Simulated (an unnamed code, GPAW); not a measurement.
**Optical response of a layer of WS2 (model structure)**

A sheet has no bulk dielectric constant, so the results for WS2 (model structure) are given per area. The structure is a model built here, which may or may not match a known phase. The cell is first relaxed with the unnamed code.

Calculated with GPAW 26.7.0; DFT, PBE, plane-wave PAW (GPAW data sets), scalar-relativistic, RPA, optical limit.

### 1. The structure

The cell holds 3 atoms: 1 W and 2 S. Its edges and angles: a = 3.223 Å, b = 3.223 Å, c = 30.084 Å, α = 90.0°, β = 90.0°, γ = 60.0°. All Mo replaced by W in a single layer of MoS2. Vacuum lies along c. The height across the vacuum is the one that the program set for its solve, not the one typed.

### 2. Relaxation

The structure was built or cut out here, so it is relaxed before any spectrum is computed.

This step: DFT, PBE, plane-wave PAW, default files, scalar-relativistic, relaxation (unnamed code).

input.yaml reads:

```yaml
crystal:
  lattice:
    - [3.22250549, 0.0, 0.0]
    - [1.61125275, 2.79077163, 0.0]
    - [0.0, 0.0, 19.08115]
  atoms:
    - { symbol: W, position: [0.66666667, 0.66666667, 0.50016434] }
    - { symbol: S, position: [0.0, 0.0, 0.41766492] }
    - { symbol: S, position: [0.0, 0.0, 0.58233508] }
  periodic: [true, true, false]
kpoints:
  mp_grid: { grid: [8, 8, 1] }
scf:
  occupations: { method: fermi_dirac, width: 0.05 }
hamiltonian:
  xc: pbe
output:
  forces: true
  stress: true
relax:
  f_tol: 0.02
  max_steps: 50
  cell: {}
```

Started as:

```sh
dft run input.yaml --threads 1 --pin off --max-ram 4096MiB --backend cpu --events-out ev --progress --plain --runs-dir out
```

Numbers of over 12 decimals in the logs are rounded to 6 here.

The program printed:

```text
Warning: crystal.periodic: the lattice vector that does not repeat stood 0.000° off the slab's normal, 19.081 Å along it as the deck builds it. The run solves the slab on a vector along the normal, 30.084 Å long, with every atom where it was (on the deck's vector they left 15.94 Å outside them, and the widest stretch free of ions among them is 1.57 Å). A fractional position that the run reports is one of the run's ce [...]
crystal.periodic: the lattice vector that does not repeat stood 0.000° off the slab's normal, 19.081 Å along it as the deck builds it. The run solves the slab on a vector along the normal, 30.084 Å long, with every atom where it was (on the deck's vector they left 15.94 Å outside them, and the widest stretch free of ions among them is 1.57 Å). A fractional position that the run reports is one of the run's cell, which [...]
Engine: dft, aarch64-unknown-linux-gnu
Pseudopotentials: kind: paw
Pseudopotential: W, paw, valence charge 14, recommended cutoff 420 eV (normal), W.paw
Pseudopotential: S, paw, valence charge 6, recommended cutoff 420 eV (normal), S.paw
Functional definition: PBE
  parameter kappa = 0.804
  parameter beta = 0.066725
  exchange = pbe_x(kappa = kappa, mu = beta*pi^2/3)
  correlation = pbe_c(beta = beta)
Crystal: 3 atoms, lattice volume = 270.555 Å³
Basis set: ecut = 420 eV, 5369 PW (Γ), exchange–correlation on 48×48×432 points (8 copies of the dense FFT grid, shifted against one another)
Bands: 17, of which v1, the nominal top of the filled ones, is band 13 counted from 1 (12 counted from 0)
Symmetry: 6 space group operations
Space group: P3m1 (ITA 156), of the structure as read, at distance tolerance 6.5e-5 Å
k-points: 10 of 64 (time reversal used)
Non-local potential: W, projectors of the file, l = 0: 3, l = 1: 2, l = 2: 2, l = 3: 1
Non-local potential: S, projectors of the file, l = 0: 2, l = 1: 2, l = 2: 2
PAW form: soft (Blöchl's): semilocal exchange-correlation on the pseudo side does not see the compensation charge
PAW one-centre angular grid: W, 590 points (default); XC on 64 Gauss nodes
PAW one-centre angular grid: S, 110 points (default); XC on 64 Gauss nodes
Initial density: superposition of atomic densities (neutral atoms: chi_scale 0, normalization atom), corrected by the library's trained network
Initial wavefunctions: pseudopotential atomic-orbital guess
Functional: x = pbe(κ = 0.804, μ = 0.219515), c = pbe(β = 0.066725)
SCF iter   1: F=—  HF=-12191.414623 eV  |F-HF|=—  |Δ(HF+E_count)|=         —  Δρ=2.44e-3  dr2=1.69e-2  ethr=1.77e-3  ⟨swp⟩=14.4  Hψ=1690  notcnv=0
preconditioner: auto → none  [insulator: Δε(μ)=1.867 eV  Ē_g=8.513 eV  σ=0.050 eV  W_gap=1.00  n_scr=16 (ndim 8)  ℏωp=9.6 eV  f_vac=0.766  D(μ)=0.00/eV (n_scr^D=0)  ε∞_Penn≈2.3]
SCF iter   2: F=—  HF=-12191.426854 eV  |F-HF|=—  |Δ(HF+E_count)|=   1.22e-2  Δρ=2.41e-3  dr2=4.90e-2  ethr=6.48e-5  ⟨swp⟩=4.4  Hψ=567  notcnv=0
SCF iter   3: F=—  HF=-12191.420591 eV  |F-HF|=—  |Δ(HF+E_count)|=   6.26e-3  Δρ=9.75e-4  dr2=2.41e-3  ethr=6.48e-5  ⟨swp⟩=2.6  Hψ=309  notcnv=0
SCF iter   4: F=—  HF=-12191.423651 eV  |F-HF|=—  |Δ(HF+E_count)|=   3.06e-3  Δρ=6.60e-4  dr2=1.43e-2  ethr=9.25e-6  ⟨swp⟩=4.1  Hψ=428  notcnv=0  recentre
SCF iter   5: F=—  HF=-12191.422329 eV  |F-HF|=—  |Δ(HF+E_count)|=   1.32e-3  Δρ=1.97e-4  dr2=7.02e-5  ethr=9.25e-6  ⟨swp⟩=2.4  Hψ=240  notcnv=0
SCF iter   6: F=—  HF=-12191.422417 eV  |F-HF|=—  |Δ(HF+E_count)|=   8.86e-5  Δρ=6.14e-5  dr2=1.31e-5  ethr=2.70e-7  ⟨swp⟩=3.5  Hψ=391  notcnv=0
SCF iter   7: F=—  HF=-12191.422419 eV  |F-HF|=—  |Δ(HF+E_count)|=   1.48e-6  Δρ=2.27e-5  dr2=1.75e-6  ethr=5.03e-8  ⟨swp⟩=2.7  Hψ=315  notcnv=0
SCF iter   8: F=-12191.422419 eV  HF=-12191.422419 eV  |F-HF|=9.15e-8  |Δ(HF+E_count)|=   1.92e-7  Δρ=5.17e-6  dr2=8.05e-8  ethr=3.85e-10  ⟨swp⟩=6.6  Hψ=1133  notcnv=0
SCF 1 converged in 8 iterations: F = -12191.422419 eV  dr2 = 8.05e-8
  greatest PAW one-centre occupation: 1.000 electrons in one spin orbital (limit 2), on the W atom at site 0 (counted from 0), in its partial waves of l = 0
relax step   1: F+E_penalty+E_count = -12191.42241870 eV  Δ(F+E_penalty+E_count) = +0.000e0 eV  max|allowed force component| = 2.759e-1 eV/Å  Δτ_max = 0.0000 Å  P = -2.305 N/m  Ω = 270.555 Å³  fix = [c, alpha, beta]  reactions: c -0.000 N/m  (8 SCF iters, dr2 threshold 1.00e-7 eV, accepted)
Crystal: 3 atoms, lattice volume = 262.850 Å³
Basis set: ecut = 420 eV, 5165 PW (Γ), exchange–correlation on 48×48×432 points (8 copies of the dense FFT grid, shifted against one another)
Initial density: handed on by an earlier stage of this run
Initial wavefunctions: those handed on with the density
iter 1 solved again at ethr=3.91e-5 eV; its pass at ethr=3.10e-3 eV (dr2=1.02e-2 eV) is discarded
SCF iter   1: F=—  HF=-12191.437949 eV  |F-HF|=—  |Δ(HF+E_count)|=         —  Δρ=9.53e-4  dr2=1.21e-2  ethr=3.91e-5  ⟨swp⟩=3.8  Hψ=1748  notcnv=0
preconditioner: auto → none  [insulator: Δε(μ)=2.169 eV  Ē_g=8.695 eV  σ=0.050 eV  W_gap=1.00  n_scr=16 (ndim 8)  ℏωp=9.7 eV  f_vac=0.766  D(μ)=0.00/eV (n_scr^D=0)  ε∞_Penn≈2.2]
SCF iter   2: F=—  HF=-12191.442243 eV  |F-HF|=—  |Δ(HF+E_count)|=   4.29e-3  Δρ=1.97e-3  dr2=4.08e-2  ethr=3.91e-5  ⟨swp⟩=3.8  Hψ=415  notcnv=0  recentre
SCF iter   3: F=—  HF=-12191.435875 eV  |F-HF|=—  |Δ(HF+E_count)|=   6.37e-3  Δρ=3.23e-4  dr2=6.73e-4  ethr=3.91e-5  ⟨swp⟩=3.0  Hψ=369  notcnv=0
SCF iter   4: F=—  HF=-12191.436052 eV  |F-HF|=—  |Δ(HF+E_count)|=   1.78e-4  Δρ=2.86e-4  dr2=2.22e-3  ethr=2.59e-6  ⟨swp⟩=3.3  Hψ=390  notcnv=0
SCF iter   5: F=—  HF=-12191.435843 eV  |F-HF|=—  |Δ(HF+E_count)|=   2.10e-4  Δρ=1.18e-4  dr2=3.61e-5  ethr=2.59e-6  ⟨swp⟩=2.4  Hψ=231  notcnv=0
SCF iter   6: F=—  HF=-12191.435877 eV  |F-HF|=—  |Δ(HF+E_count)|=   3.38e-5  Δρ=5.11e-5  dr2=1.13e-5  ethr=1.39e-7  ⟨swp⟩=3.2  Hψ=358  notcnv=0
SCF iter   7: F=—  HF=-12191.435874 eV  |F-HF|=—  |Δ(HF+E_count)|=   2.34e-6  Δρ=1.33e-5  dr2=4.83e-7  ethr=4.35e-8  ⟨swp⟩=3.5  Hψ=356  notcnv=0
SCF iter   8: F=-12191.435874 eV  HF=-12191.435874 eV  |F-HF|=9.34e-9  |Δ(HF+E_count)|=   3.86e-8  Δρ=1.98e-6  dr2=1.65e-8  ethr=1.15e-9  ⟨swp⟩=7.9  Hψ=874  notcnv=0
SCF 2 converged in 8 iterations: F = -12191.435874 eV  dr2 = 1.65e-8
relax step   2: F+E_penalty+E_count = -12191.43587417 eV  Δ(F+E_penalty+E_count) = -1.346e-2 eV  max|allowed force component| = 4.059e-2 eV/Å  Δτ_max = 0.0059 Å  P = +0.608 N/m  Ω = 262.850 Å³  energy of the carried Pulay correction = +2.557e-4 eV  fix = [c, alpha, beta]  reactions: c +0.000 N/m  (8 SCF iters, dr2 threshold 3.00e-7 eV, accepted)
Crystal: 3 atoms, lattice volume = 264.846 Å³
Basis set: ecut = 420 eV, 5249 PW (Γ), exchange–correlation on 48×48×432 points (8 copies of the dense FFT grid, shifted against one another)
iter 1 solved again at ethr=2.44e-6 eV; its pass at ethr=3.10e-3 eV (dr2=6.34e-4 eV) is discarded
SCF iter   1: F=—  HF=-12191.437101 eV  |F-HF|=—  |Δ(HF+E_count)|=         —  Δρ=2.51e-4  dr2=5.23e-4  ethr=2.44e-6  ⟨swp⟩=4.6  Hψ=1696  notcnv=0
preconditioner: auto → none  [insulator: Δε(μ)=2.110 eV  Ē_g=8.680 eV  σ=0.050 eV  W_gap=1.00  n_scr=16 (ndim 8)  ℏωp=9.7 eV  f_vac=0.767  D(μ)=0.00/eV (n_scr^D=0)  ε∞_Penn≈2.2]
SCF iter   2: F=—  HF=-12191.437208 eV  |F-HF|=—  |Δ(HF+E_count)|=   1.06e-4  Δρ=3.70e-4  dr2=1.38e-3  ethr=2.01e-6  ⟨swp⟩=3.3  Hψ=320  notcnv=0  recentre
SCF iter   3: F=—  HF=-12191.437010 eV  |F-HF|=—  |Δ(HF+E_count)|=   1.98e-4  Δρ=1.29e-4  dr2=9.53e-5  ethr=2.01e-6  ⟨swp⟩=2.4  Hψ=258  notcnv=0
SCF iter   4: F=—  HF=-12191.437012 eV  |F-HF|=—  |Δ(HF+E_count)|=   2.01e-6  Δρ=8.36e-5  dr2=1.64e-4  ethr=3.66e-7  ⟨swp⟩=3.5  Hψ=330  notcnv=0
SCF iter   5: F=—  HF=-12191.436997 eV  |F-HF|=—  |Δ(HF+E_count)|=   1.47e-5  Δρ=3.85e-5  dr2=4.33e-6  ethr=3.66e-7  ⟨swp⟩=2.5  Hψ=219  notcnv=0
SCF iter   6: F=-12191.436997 eV  HF=-12191.436997 eV  |F-HF|=1.64e-7  |Δ(HF+E_count)|=   2.43e-8  Δρ=7.66e-6  dr2=2.40e-7  ethr=1.15e-9  ⟨swp⟩=6.5  Hψ=1101  notcnv=0
SCF 3 converged in 6 iterations: F = -12191.436997 eV  dr2 = 2.40e-7
relax step   3: F+E_penalty+E_count = -12191.43699691 eV  Δ(F+E_penalty+E_count) = -1.123e-3 eV  max|allowed force component| = 1.782e-2 eV/Å  Δτ_max = 0.0060 Å  P = -0.016 N/m  Ω = 264.846 Å³  energy of the carried Pulay correction = +1.887e-4 eV  fix = [c, alpha, beta]  reactions: c -0.000 N/m  (6 SCF iters, dr2 threshold 3.00e-7 eV, accepted)
Initial wavefunctions: pseudopotential atomic-orbital guess (no wavefunctions were taken with the density)
iter 1 solved again at ethr=1.20e-7 eV; its pass at ethr=3.10e-3 eV (dr2=3.12e-5 eV) is discarded
SCF iter   1: F=—  HF=-12191.436808 eV  |F-HF|=—  |Δ(HF+E_count)|=         —  Δρ=1.92e-5  dr2=3.61e-7  ethr=1.20e-7  ⟨swp⟩=6.9  Hψ=2656  notcnv=0
preconditioner: auto → none  [insulator: Δε(μ)=2.101 eV  Ē_g=8.679 eV  σ=0.050 eV  W_gap=1.00  n_scr=16 (ndim 8)  ℏωp=9.7 eV  f_vac=0.766  D(μ)=0.00/eV (n_scr^D=0)  ε∞_Penn≈2.2]
SCF iter   2: F=—  HF=-12191.436812 eV  |F-HF|=—  |Δ(HF+E_count)|=   4.57e-6  Δρ=1.24e-5  dr2=2.49e-6  ethr=1.39e-9  ⟨swp⟩=3.8  Hψ=428  notcnv=0
SCF iter   3: F=—  HF=-12191.436812 eV  |F-HF|=—  |Δ(HF+E_count)|=   1.25e-7  Δρ=9.44e-6  dr2=1.12e-6  ethr=1.39e-9  ⟨swp⟩=4.2  Hψ=351  notcnv=0
SCF iter   4: F=—  HF=-12191.436812 eV  |F-HF|=—  |Δ(HF+E_count)|=   7.92e-8  Δρ=4.71e-6  dr2=1.73e-7  ethr=1.39e-9  ⟨swp⟩=2.3  Hψ=209  notcnv=0
SCF iter   5: F=—  HF=-12191.436812 eV  |F-HF|=—  |Δ(HF+E_count)|=   1.30e-8  Δρ=1.59e-6  dr2=1.05e-8  ethr=6.67e-10  ⟨swp⟩=2.3  Hψ=227  notcnv=0
SCF iter   6: F=—  HF=-12191.436812 eV  |F-HF|=—  |Δ(HF+E_count)|=  8.95e-10  Δρ=5.25e-7  dr2=4.08e-10  ethr=4.04e-11  ⟨swp⟩=3.1  Hψ=349  notcnv=0
SCF iter   7: F=—  HF=-12191.436812 eV  |F-HF|=—  |Δ(HF+E_count)|=  1.46e-10  Δρ=3.50e-7  dr2=1.09e-9  ethr=1.57e-12  ⟨swp⟩=3.7  Hψ=421  notcnv=0
SCF iter   8: F=—  HF=-12191.436812 eV  |F-HF|=—  |Δ(HF+E_count)|=  8.91e-11  Δρ=1.75e-7  dr2=2.11e-10  ethr=1.57e-12  ⟨swp⟩=3.4  Hψ=306  notcnv=0
SCF iter   9: F=—  HF=-12191.436812 eV  |F-HF|=—  |Δ(HF+E_count)|=  1.64e-11  Δρ=5.77e-8  dr2=2.58e-11  ethr=1.00e-12  ⟨swp⟩=1.7  Hψ=226  notcnv=0
SCF iter  10: F=-12191.436812 eV  HF=-12191.436812 eV  |F-HF|=1.64e-11  |Δ(HF+E_count)|=  4.91e-11  Δρ=8.34e-9  dr2=3.48e-13  ethr=1.00e-12  ⟨swp⟩=10.8  Hψ=1191  notcnv=0
SCF 4 converged in 10 iterations: F = -12191.436812 eV  dr2 = 3.48e-13
relax step   4: F+E_penalty+E_count = -12191.43681228 eV  Δ(F+E_penalty+E_count) = +1.846e-4 eV  max|allowed force component| = 1.792e-2 eV/Å  Δτ_max = 0.0000 Å  P = -0.015 N/m  Ω = 264.846 Å³  fix = [c, alpha, beta]  reactions: c -0.000 N/m  stress off target by 1.53e-2 N/m on what of the cell is left free  SCF on the basis re-selected at this cell (its energy is not comparable with the rows above)  (10 SCF iters)
basis re-selected at this cell: Δ(F+E_penalty+E_count) = +1.846e-4 eV, ΔP = +0.000 N/m vs the last step (what re-selecting the basis moved, of the pressure what is left beyond the Pulay correction that the steps carried, after the strain that the cell walked since its last selection, with what the two solves' SCF thresholds leave and, on support functions, any second-order correction that the steps lacked; it is no m [...]
SCF converged after 10 iterations
Free energy (F): -12191.436812 eV
Harris-Foulkes:  -12191.436812 eV  (|F-HF|=1.64e-11)
Internal energy: -12191.436812 eV  (E = F + TS)
E sigma→0 (E₀):  -12191.436812 eV
Fermi energy:    -4.745328 eV
--- Per-component energies (eV) ---
  E_band       = -622.449494
  E_kinetic    = 665.016568
  E_local      = -43872.346444  (includes V_loc(G=0)·N_el)
  E_nonlocal   = 57.244259
  E_hartree    = 21538.485541
  E_xc         = -461.634267
  E_vxc        = -414.312427  (∫ρ·V_xc dr)
  E_paw        = -9763.058849  (= ΣΔE_a)
  E_vpaw       = -135.022494  (= ΣTr[D̂ρ^β])
  E_aug_tail   = -0.000059  (compensation charges beyond the density's cutoff)
  E_ewald      = 19644.856441
  E_smearing   = -0.000000  (= −TS)
  E_closure    = -0.000000  (closes the sum)
  Σ components = -12191.436812   (vs F -12191.436812, Δ=0.00e0)
--- Forces (eV/Å), atoms counted from 1 ---
  atom   1  W      0.00000000     0.00000000    -0.00021422
  atom   2  S     -0.00000000    -0.00000000    -0.01770547
  atom   3  S     -0.00000000    -0.00000000     0.01791955
  max |Σ_I F_I| component: 1.37e-7 eV/Å
--- 2D stress c σ (N/m, compression-positive) ---
       -0.015346      -0.000000       0.000000
       -0.000000      -0.015346       0.000000
        0.000000       0.000000      -0.000000
  P = ½ c Tr σ = -0.0153 N/m
--- Relaxed structure (3 steps of the walk, 3 accepted, 1 SCFs on fresh bases) ---
  F+E_penalty+E_count = -12191.43681228 eV   max|allowed force component| = 1.792e-2 eV/Å   (the final SCF, on the basis selected at the relaxed cell)
  cell:  # Å, volume = 264.8465 Å³
    - [3.188325, -2.8561323502782587e-9, 0]
    - [1.594163, 2.761171, 0]
    - [0, 0, 30.084192]
  atoms:
    - { symbol: W, position: [0.666667, 0.666667, 0.317164] }
    - { symbol: S, position: [-1.4181261072679084e-16, -9.670435294398151e-17, 0.264979] }
    - { symbol: S, position: [-1.418631389361507e-16, -9.662856062996788e-17, 0.369349] }
```

Run time: 16 s. Hardware: 1 thread of Arm Neoverse V2, shared host; peak memory 0.41 GiB.

With the open boundary the program solves in a cell lengthened to 30.1 Å along the normal; volumes below are of that cell.

Relaxation path:

```csv
step,energy less that of the first step (eV),largest force component (eV/Å),volume (Å³)
1,0.0000,0.2759,270.56
2,-0.0135,0.0406,262.85
3,-0.0146,0.0178,264.85
4*,-0.0144,0.0179,264.85
```

Relaxation steps marked * repeat the geometry before them on a plane-wave basis chosen anew for their cell, so energy and pressure can jump there.

Forces are held to the 6 operations that the run works with; a distortion that breaks them can't arise in this run.

```csv
cell as run,before,after,change
a (Å),3.223,3.188,-1.1 %
b (Å),3.223,3.188,-1.1 %
```

The relaxed structure:

```xyz
3
Lattice="3.1883 0.0000 0.0000 1.5942 2.7612 0.0000 0.0000 0.0000 30.0842" Properties=species:S:1:pos:R:3
W     3.1883    1.8408    9.5416
S     0.0000    0.0000    7.9717
S     0.0000    0.0000   11.1116
```

The relaxation ends with a largest force component of 0.018 eV/Å.

[end of part 1 of 2]

[Machine, clock and banner lines and Python warnings are left out of the logs.]

[Logs are printed without paths, hosts, clocks, repeated set-up lines and the standing remarks that a program may print on its own settings, such as how far it seeks lower states.]

[Hosts, paths, dates, database ids (printed as entryN), source tags and the programs' standing remarks are cut or masked in the printed files.]
